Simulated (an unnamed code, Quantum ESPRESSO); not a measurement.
# H (I4/mmm): phonons by linear response, part 3 of 4

How does H (I4/mmm) vibrate, and is this structure a minimum?

Quantum ESPRESSO 7.5; DFT LDA, scalar-relativistic, plane waves, GBRV ultrasoft pseudopotentials.

So far, lowest frequency on the path (cm⁻¹): step 7 (dispersion) -203. Also highest frequency (cm⁻¹): step 7 4182. The relaxed cell has a = 2.813, c = 3.863 Å (conventional setting).

### 9. Modes with the sum rule

A rigid shift of the crystal must cost nothing, but grids and finite bases break this; the acoustic sum rule is imposed before the matrix is diagonalised again.

dynmat.in

```
&input
   fildyn = 'x.dyn1'
   asr = 'simple'
   fileig = 'dynmat.eig'
   lperm = .true.
/
```

Run with:

```sh
$ dynmat.x -in dynmat.in > dynmat.out
```

Log:

```text
[banner, memory and clock lines left out]
Program DYNMAT v.7.5

     Reading Dynamical Matrix from file x.dyn1
     ...Force constants read
     ...epsilon and Z* read
     A direction for q was not specified:TO-LO splitting will be absent

     Polarizability (A^3 units)
     multiply by 0.742463 for Clausius-Mossotti correction
         1.089818   -0.000000   -0.000000
        -0.000000    1.089818   -0.000000
        -0.000000   -0.000000    1.615837

     IR activities are in (D/A)^2/amu units

# mode   [cm-1]    [THz]      IR
    1     -0.00   -0.0000    0.0000
    2      0.00    0.0000    0.0000
    3      0.00    0.0000    0.0000
    4    208.96    6.2646    0.0000
    5    208.96    6.2646    0.0000
    6   4122.87  123.6006    0.0000

Electronic dielectric permittivity tensor (relative, adimensional)
         1.896387   -0.000000   -0.000000
        -0.000000    1.896387   -0.000000
        -0.000000   -0.000000    2.329044

 ... with zone-center polar mode contributions
         1.896387    0.000000    0.000000
         0.000000    1.896387    0.000000
         0.000000    0.000000    2.329044
```

This step gave:

| Quantity | Value |
| --- | --- |
| lowest optical zone-centre mode | 209.0 cm⁻¹ |

Unit eigenvectors of the mass-weighted matrix after the sum rule; no LO-TO term. Modes at Γ:

```
mode  frequency (cm⁻¹)  symmetry
   1               0.0  acoustic
   2               0.0  acoustic
   3               0.0  acoustic
   4             209.0        Eg
   5             209.0        Eg
   6            4122.9       A1g
```

Displacements in mode 4 (209.0 cm⁻¹), the largest set to 1:
```
H1   1.00  0.00  0.00
H2  -1.00  0.00  0.00
```

Displacements in mode 6 (4122.9 cm⁻¹), the largest set to 1:
```
H1   0.00  0.00  1.00
H2   0.00  0.00 -1.00
```

The rule moves no optical mode by more than 0.2 cm⁻¹.

### 10. Sum rules set otherwise: a sum rule for molecules or wires on a crystal

This rule also removes rotations, which suits wires and not a crystal; it is tried to see the harm.

dynmat.in

```
&input
   fildyn = 'x.dyn1'
   asr = 'one-dim'
   fileig = 'dynmat.eig'
   lperm = .true.
/
```

Run with:

```sh
$ dynmat.x -in dynmat.in > dynmat.out
```

Log:

```text
[banner, memory and clock lines left out]
Program DYNMAT v.7.5

     Reading Dynamical Matrix from file x.dyn1
     ...Force constants read
     ...epsilon and Z* read
asr rotation axis in 1D system=    3
     Acoustic Sum Rule: || Z*(ASR) - Z*(orig)|| =    8.403142E-06
     Acoustic Sum Rule: ||dyn(ASR) - dyn(orig)||=    6.489507E-06
     A direction for q was not specified:TO-LO splitting will be absent

     Polarizability (A^3 units)
     multiply by 0.742463 for Clausius-Mossotti correction
         1.089818   -0.000000   -0.000000
        -0.000000    1.089818   -0.000000
        -0.000000   -0.000000    1.615837

     IR activities are in (D/A)^2/amu units

# mode   [cm-1]    [THz]      IR
    1     -0.00   -0.0000    0.0000
    2      0.00    0.0000    0.0000
    3      0.00    0.0000    0.0000
    4    208.84    6.2608    0.0000
    5    208.84    6.2608    0.0000
    6   4122.88  123.6007    0.0000

Electronic dielectric permittivity tensor (relative, adimensional)
         1.896387   -0.000000   -0.000000
        -0.000000    1.896387   -0.000000
        -0.000000   -0.000000    2.329044

 ... with zone-center polar mode contributions
         1.896387    0.000000    0.000000
         0.000000    1.896387    0.000000
         0.000000    0.000000    2.329044
```

The run ended normally, but on settings that are not sound.

The fault: a sum rule for molecules or wires on a crystal; here no optical mode moves by more than 0.2 cm⁻¹.

Zone-centre frequencies as printed; negative means imaginary. Modes:

```
mode  frequency (cm⁻¹)
   1                 0
   2                 0
   3                 0
   4             208.8
   5             208.8
   6              4123
```

### 11. The dispersion under another sum rule (asr no)

The sum rule corrects the force constants themselves, so it can shift branches at any wavevector, low ones most.

matdyn.in

```
&input
   asr = 'no'
   flfrc = 'x.fc'
   flfrq = 'x.freq'
   flvec = 'x.modes'
   q_in_band_form = .true.
   q_in_cryst_coord = .true.
/
13
  0.0000000   0.0000000   0.0000000   8  ! GAMMA
 -0.0000000   0.0000000   0.5000000   8  ! X
  0.2500000   0.2500000   0.2500000   8  ! P
  0.0000000   0.5000000   0.0000000   8  ! N
  0.0000000   0.0000000   0.0000000   8  ! GAMMA
  0.5000000   0.5000000  -0.5000000   8  ! M
  0.3825505   0.6174495  -0.3825505   1  ! S
 -0.3825505   0.3825505   0.3825505   8  ! S_0
  0.0000000   0.0000000   0.0000000   1  ! GAMMA
 -0.0000000   0.0000000   0.5000000   8  ! X
 -0.2651010   0.2651010   0.5000000   1  ! R
  0.5000000   0.5000000  -0.2651010   8  ! G
  0.5000000   0.5000000  -0.5000000   1  ! M
```

Run with:

```sh
$ matdyn.x -in matdyn.in > matdyn.out
```

Log:

```text
[banner, memory and clock lines left out]
Program MATDYN v.7.5

 mass for atomic type   1 not given; uses mass from file x.fc
```

Read from the output:

* lowest frequency on the path: -203.5 cm⁻¹

At the labelled points the branches move by no more than 7.4 cm⁻¹.

### 12. Cross-check with the unnamed code

The same cell goes through another code, with its own cutoff. The potentials differ. Its k mesh is centred on Γ.

This step: DFT LDA, scalar-relativistic, plane waves, PseudoDojo norm-conserving pseudopotentials (unnamed code).

input.yaml

```yaml
crystal:
  lattice:
    - [-1.406294471, 1.406294471, 1.931326024]
    - [1.406294471, -1.406294471, 1.931326024]
    - [1.406294471, 1.406294471, -1.931326024]
  atoms:
    - { symbol: H, position: [0.8988066283, 0.8988066283, 0.0] }
    - { symbol: H, position: [0.1011933717, 0.1011933717, 0.0] }
kpoints:
  mp_grid: { grid: [8, 8, 8] }
hamiltonian:
  xc: lda
  pseudopotentials: { kind: nc, accuracy: standard }
scf:
  occupations: { method: fixed }
output:
  eigenvalues: true
phonons:
  method: dfpt
  dielectric: true
  rigid_motions: translations
  qmesh: [4, 4, 4]
  temperatures: { t_max: 1000, t_step: 50 }
  qpath:
    path:
      - [[0.0, 0.0, 0.0], [0.0, 0.0, 0.5], [0.25, 0.25, 0.25], [0.0, 0.5, 0.0], [0.0, 0.0, 0.0], [0.5, 0.5, -0.5], [0.3825505, 0.6174495, -0.3825505]]
      - [[-0.3825505, 0.3825505, 0.3825505], [0.0, 0.0, 0.0]]
      - [[0.0, 0.0, 0.5], [-0.265101, 0.265101, 0.5]]
      - [[0.5, 0.5, -0.265101], [0.5, 0.5, -0.5]]
    npoints: 12
```

Run with:

```sh
$ dft run input.yaml --threads 2 --pin off --max-ram 4096MiB --backend cpu --events-out ev --progress --plain --runs-dir out
```

Log:

```text
Engine: dft, aarch64-unknown-linux-gnu
Pseudopotentials: kind: nc
Pseudopotential: H, nc, valence charge 1, recommended cutoff 1006.821291 eV (normal), H.nc.paw (PseudoDojo's, or run here from an input of PseudoDojo's; its table is named by hamiltonian.pseudopotentials.accuracy)
Functional definition: SPW92
  exchange = slater_x
  correlation = pw_c
Crystal: 2 atoms, lattice volume = 15.278 Å³
Basis set: ecut = 1006.821291 eV, 1097 PW (Γ), exchange–correlation on 60×60×60 points (8 copies of the dense FFT grid, shifted against one another)
Bands: 5, of which v1, the nominal top of the filled ones, is band 1 counted from 1 (0 counted from 0)
Symmetry: 16 space group operations
k-points: 150 of 512 (irreducible under 2 space group operations, time reversal used)
Non-local potential: H, projectors of the file, l = 0: 2, l = 1: 1
Initial density: superposition of atomic densities (chi_scale 0.1, normalization cell)
Initial wavefunctions: pseudopotential atomic-orbital guess
Functional: x = slater, c = lda
SCF iter   1: F=—  HF=-31.536632 eV  |F-HF|=—  |Δ(HF+E_count)|=         —  Δρ=1.04e-1  dr2=1.20e0  ethr=3.10e-3  ⟨swp⟩=3.8  Hψ=5933  notcnv=0  defer=237
preconditioner: auto → none  [insulator: Δε(μ)=8.466 eV  Ē_g=19.601 eV  n_scr=0 (ndim 8)  ℏωp=13.4 eV  f_vac=0.000  ε∞_Penn≈1.5]
SCF iter   2: F=—  HF=-31.132483 eV  |F-HF|=—  |Δ(HF+E_count)|=   4.04e-1  Δρ=3.85e-2  dr2=1.69e-1  ethr=3.10e-3  ⟨swp⟩=3.2  Hψ=2441  notcnv=0  defer=292
SCF iter   3: F=—  HF=-31.065147 eV  |F-HF|=—  |Δ(HF+E_count)|=   6.73e-2  Δρ=1.16e-3  dr2=8.29e-5  ethr=3.10e-3  ⟨swp⟩=3.0  Hψ=1282  notcnv=0  defer=291
SCF iter   4: F=—  HF=-31.065142 eV  |F-HF|=—  |Δ(HF+E_count)|=   4.88e-6  Δρ=1.44e-4  dr2=2.71e-6  ethr=4.14e-6  ⟨swp⟩=2.6  Hψ=1123  notcnv=0  defer=298
SCF iter   5: F=—  HF=-31.065142 eV  |F-HF|=—  |Δ(HF+E_count)|=   5.45e-7  Δρ=1.03e-5  dr2=1.04e-8  ethr=1.36e-7  ⟨swp⟩=1.6  Hψ=838  notcnv=0  defer=124
SCF iter   6: F=—  HF=-31.065142 eV  |F-HF|=—  |Δ(HF+E_count)|=   9.15e-8  Δρ=1.11e-6  dr2=7.78e-11  ethr=5.00e-12  ⟨swp⟩=5.9  Hψ=4727  notcnv=0
SCF iter   7: F=-31.065142 eV  HF=-31.065142 eV  |F-HF|=7.67e-13  |Δ(HF+E_count)|=  8.16e-12  Δρ=1.40e-7  dr2=2.06e-12  ethr=3.89e-12  ⟨swp⟩=3.5  Hψ=2252  notcnv=0
SCF 1 converged in 7 iterations: F = -31.065142 eV  dr2 = 2.06e-12
NSCF: frozen V_eff on 2 k-points
DFPT response loops at Γ: preconditioner auto → none (the input reference at scf.mixing.eps_inf says where Resta's filter doesn't serve); β = 0.50; Broyden in place of MSR1
NSCF: frozen V_eff on 59 k-points
NSCF: frozen V_eff on 576 k-points
DFPT response loops at q = (0, 0, 0.25) (fractional): mixed as the last ones told, above
NSCF: frozen V_eff on 300 k-points
DFPT response loops at q = (0, 0, -0.5) (fractional): mixed as the last ones told, above
NSCF: frozen V_eff on 576 k-points
DFPT response loops at q = (0, 0.25, 0) (fractional): mixed as the last ones told, above
NSCF: frozen V_eff on 1024 k-points
DFPT response loops at q = (0, 0.25, 0.25) (fractional): mixed as the last ones told, above
NSCF: frozen V_eff on 300 k-points
DFPT response loops at q = (0, -0.5, 0) (fractional): mixed as the last ones told, above
NSCF: frozen V_eff on 1024 k-points
DFPT response loops at q = (0, -0.5, 0.25) (fractional): mixed as the last ones told, above
NSCF: frozen V_eff on 280 k-points
DFPT response loops at q = (0.25, 0.25, 0.25) (fractional): mixed as the last ones told, above
NSCF: frozen V_eff on 328 k-points
DFPT response loops at q = (0.25, 0.25, -0.25) (fractional): mixed as the last ones told, above
NSCF: frozen V_eff on 576 k-points
DFPT response loops at q = (0.25, -0.5, -0.5) (fractional): mixed as the last ones told, above
NSCF: frozen V_eff on 328 k-points
DFPT response loops at q = (0.25, -0.25, 0.25) (fractional): mixed as the last ones told, above
NSCF: frozen V_eff on 576 k-points
DFPT response loops at q = (0.25, -0.25, -0.5) (fractional): mixed as the last ones told, above
NSCF: frozen V_eff on 190 k-points
DFPT response loops at q = (-0.5, -0.5, -0.5) (fractional): mixed as the last ones told, above
SCF converged after 7 iterations
Free energy (F): -31.065142 eV
Harris-Foulkes:  -31.065142 eV  (|F-HF|=7.67e-13)
Internal energy: -31.065142 eV  (E = F + TS)
E sigma→0 (E₀):  -31.065142 eV
Fermi energy:    -6.030246 eV
--- Per-component energies (eV) ---
  E_band       = -15.583769
  E_kinetic    = 28.725691
  E_local      = -30.112703  (includes V_loc(G=0)·N_el)
  E_nonlocal   = -4.919229
  E_hartree    = 6.982148
  E_xc         = -17.797521
  E_vxc        = -23.241819  (∫ρ·V_xc dr)
  E_ewald      = -13.943528
  E_smearing   = -0.000000  (= −TS)
  E_closure    = 0.000000  (closes the sum)
  Σ components = -31.065142   (vs F -31.065142, Δ=0.00e0)
--- Band table (eV; the first three rows and the last of 150) ---
  k-point 0: bands = ["-10.9302", "10.5967", "12.8517", "21.3663", "21.3663"]
  k-point 1: bands = ["-10.4931", "9.3860", "11.7002", "18.7074", "19.6223"]
  k-point 2: bands = ["-9.2744", "7.1342", "9.7830", "15.9391", "16.7050"]
  k-point 149: bands = ["-6.0302", "1.4815", "9.4963", "12.2925", "12.2925"]
--- Phonons (Γ-DFPT): 2 representative perturbations + reference, on 150 of 512 k-points (Σ response iterations 7) ---
  k mesh reduced under 2 symmetry operations, with k and −k counted as one. Each operation leaves every solved perturbation unchanged. A smaller set is not considered because the run solves the response to a homogeneous field
  ASR residual: 1.583e-5 → 0.000e0 eV/Å²; symmetrization residual: 9.793e-8 eV/Å²
  ASR residual per site (eV/Å²): 1.58e-5 1.58e-5
  Γ frequencies (cm⁻¹): 0.00 0.00 0.00 533.26 533.26 3923.66
  ε∞ (high-frequency dielectric tensor):
        1.894672     0.000000     0.000000
        0.000000     1.894672     0.000000
        0.000000    -0.000000     2.326572
  ε⁰ (static dielectric tensor: ions relaxed, cell fixed):
        1.894672     0.000000     0.000000
        0.000000     1.894672     0.000000
        0.000000    -0.000000     2.326572
  ε⁰ − ε∞ (ionic part):
        0.000000     0.000000     0.000000
        0.000000     0.000000     0.000000
        0.000000     0.000000     0.000000
  softest optical mode at Γ: 533.26 cm⁻¹; the repairs (sum rule, projections) moved no ω² at Γ by more than (2.10 cm⁻¹)²
  Born effective charges Z* (e; rows j = field, columns β = displacement):
    site 0:
         0.00000    0.00000    0.00000
         0.00000    0.00000   -0.00000
         0.00000    0.00000    0.00000
    site 1:
         0.00000   -0.00000    0.00000
         0.00000    0.00000    0.00000
         0.00000    0.00000    0.00000
  Z* charge neutrality: 5.290e-6 e pre-enforcement
  k-mesh period / interband length: 22.2 Å / 0.93 Å = 23.94 at k = (-0.5000, -0.5000, -0.5000), direct gap 7.512 eV — 14 or more, which is no proof of convergence
  optical modes at Γ without the LO–TO term, one row a degenerate level:
      ω (cm⁻¹)  modes    IR ((D/Å)²/amu)
        533.26      2             0.0000
       3923.66      1             0.0000
  optical modes at Γ + LO–TO along q̂ = [1.0000, 0.0000, 0.0000]:
      ω (cm⁻¹)  modes    IR ((D/Å)²/amu)
        533.26      2             0.0000
       3923.66      1             0.0000
  optical modes at Γ + LO–TO along q̂ = [0.0000, 1.0000, 0.0000]:
      ω (cm⁻¹)  modes    IR ((D/Å)²/amu)
        533.26      2             0.0000
       3923.66      1             0.0000
  optical modes at Γ + LO–TO along q̂ = [0.0000, 0.0000, 1.0000]:
      ω (cm⁻¹)  modes    IR ((D/Å)²/amu)
        533.26      2             0.0000
       3923.66      1             0.0000
--- Phonons (arbitrary-q DFPT): 13 irreducible q on the 4×4×4 mesh ---
  q = [0.0000, 0.0000, 0.0000] (star 1, of the zone-centre solve; hermiticity 3.95e-9, symmetrization 1.97e-9): -0.00 -0.00 -0.00 533.26 533.26 3923.66
  q = [0.0000, 0.0000, 0.2500] (star 4, 2 solved perturbations in 452 linear systems a pass and spin channel, the states on 288 of 512 k-point pairs; hermiticity 2.97e-9, symmetrization 2.03e-15): 192.43 198.70 239.58 490.72 558.84 3937.30
  q = [0.0000, 0.0000, -0.5000] (star 2, 2 solved perturbations in 245 linear systems a pass and spin channel, the states on 150 of 512 k-point pairs; hermiticity 1.88e-15, symmetrization 2.16e-15): 263.93 272.76 332.42 442.62 584.36 3950.93
  q = [0.0000, 0.2500, 0.0000] (star 8, 3 solved perturbations on 288 of 512 k-point pairs; hermiticity 2.87e-9, symmetrization 8.31e-16): 138.11 142.03 249.40 514.00 550.28 3937.75
  q = [0.0000, 0.2500, 0.2500] (star 16, 3 solved perturbations on 512 of 512 k-point pairs: no pair is spared here; hermiticity 2.38e-9, symmetrization 2.45e-16): 233.80 249.69 317.21 481.19 554.80 3950.80
  q = [0.0000, -0.5000, 0.0000] (star 4, 3 solved perturbations on 150 of 512 k-point pairs; hermiticity 2.69e-9, symmetrization 9.78e-16): 192.40 198.19 337.15 494.11 564.94 3950.60
  q = [0.0000, -0.5000, 0.2500] (star 8, 2 solved perturbations in 800 linear systems a pass and spin channel, the states on 512 of 512 k-point pairs; hermiticity 5.47e-9, symmetrization 9.21e-16): 191.26 244.71 303.67 509.20 531.69 3951.61
  q = [0.2500, 0.2500, 0.2500] (star 2, 2 solved perturbations in 227 linear systems a pass and spin channel, the states on 140 of 512 k-point pairs; hermiticity 2.68e-9, symmetrization 1.48e-15): 260.74 289.85 289.85 523.14 523.14 3949.84
  q = [0.2500, 0.2500, -0.2500] (star 2, 2 solved perturbations in 264 linear systems a pass and spin channel, the states on 164 of 512 k-point pairs; hermiticity 5.47e-9, symmetrization 2.47e-15): 196.66 196.66 254.94 495.56 495.56 3956.50
  q = [0.2500, -0.5000, -0.5000] (star 8, 3 solved perturbations on 288 of 512 k-point pairs; hermiticity 5.04e-9, symmetrization 9.68e-16): 234.17 256.47 325.22 472.08 497.15 3968.92
  q = [0.2500, -0.2500, 0.2500] (star 4, 3 solved perturbations on 164 of 512 k-point pairs; hermiticity 2.27e-9, symmetrization 1.28e-15): 186.39 255.93 300.46 491.40 520.34 3952.17
  q = [0.2500, -0.2500, -0.5000] (star 4, 2 solved perturbations in 452 linear systems a pass and spin channel, the states on 288 of 512 k-point pairs; hermiticity 1.09e-9, symmetrization 1.00e-14): 259.49 300.74 306.58 445.81 521.53 3967.69
  q = [-0.5000, -0.5000, -0.5000] (star 1, 2 solved perturbations in 154 linear systems a pass and spin channel, the states on 95 of 512 k-point pairs; hermiticity 2.64e-15, symmetrization 1.91e-15): 271.83 271.83 344.65 448.79 448.79 3986.47
  sum rule: each row above includes the acoustic sum rule's correction from the zone centre's row sums; it moved no ω² by more than (2.07 cm⁻¹)²
  mesh force constants: q→R imaginary residual 0.00e0; ASR residual 1.583e-5 → 0.000e0 eV/Å²; symmetrization residual 2.132e-14 eV/Å²
  interpolated dispersion: 112 rows × 6 modes
  density of states and harmonic sums: on the 28×28×32 q-mesh, interpolated from the force constants of a 4×4×4 supercell (no non-analytic term)
  largest difference from the sums on the solved wave vectors: F 9.71e-3 eV, S 1.37e-5 and C_V 4.03e-6 eV/K
  zero-point energy: 0.354203 eV/cell   skipped modes (ω ≤ 0): 3   left out of the sums: 1.99e-5 of the cell's modes: C_V's classical limit lies that fraction below 3 k_B per atom; for a crystal, a wire or a layer, F and S can be off by more, and a phonons.interpolated_qmesh denser along its periods is the remedy for the sampling
```

It took 54 s on 2 threads; peak memory 0.47 GiB; 1.8 min of CPU time.

This step gave:

| Item | Value |
| --- | --- |
| gap on the k-mesh | 7.048 eV |
| sum-rule residual before enforcement | 1.58e-5 eV/Å² |
| miss of the charge sum rule | 5.29e-6 e |
| lowest frequency on the path | 0 cm⁻¹ |
| share of modes beyond 3i cm⁻¹ on the dense interpolated mesh | 0 |
| mean frequency | 952.3 cm⁻¹ |
| Debye temperature (second moment) | 3065 K |
| logarithmic mean frequency | 489.7 cm⁻¹ |
| highest optical zone-centre mode (no LO-TO term) | 3924 cm⁻¹ |
| lowest optical zone-centre mode | 533.3 cm⁻¹ |
| mean high-frequency dielectric constant | 2.039 |
| lowest mode on the q mesh (acoustic ones at the zone centre apart) | 138.1 cm⁻¹ |
| zero-point energy per atom | 177.1 meV |
| heat capacity at 300 K | 16.22 J/(mol atoms K) |

(Continued in part 4 of 4.)

[Host names and launcher messages were left out of these logs when they were recorded.]

[Logs are printed without paths, hosts, clocks, repeated set-up lines and the standing remarks that a program may print on its own settings, such as how far it seeks lower states.]

[Hosts, paths, dates, database ids (printed as entryN), source tags and the programs' standing remarks are cut or masked in the printed files.]
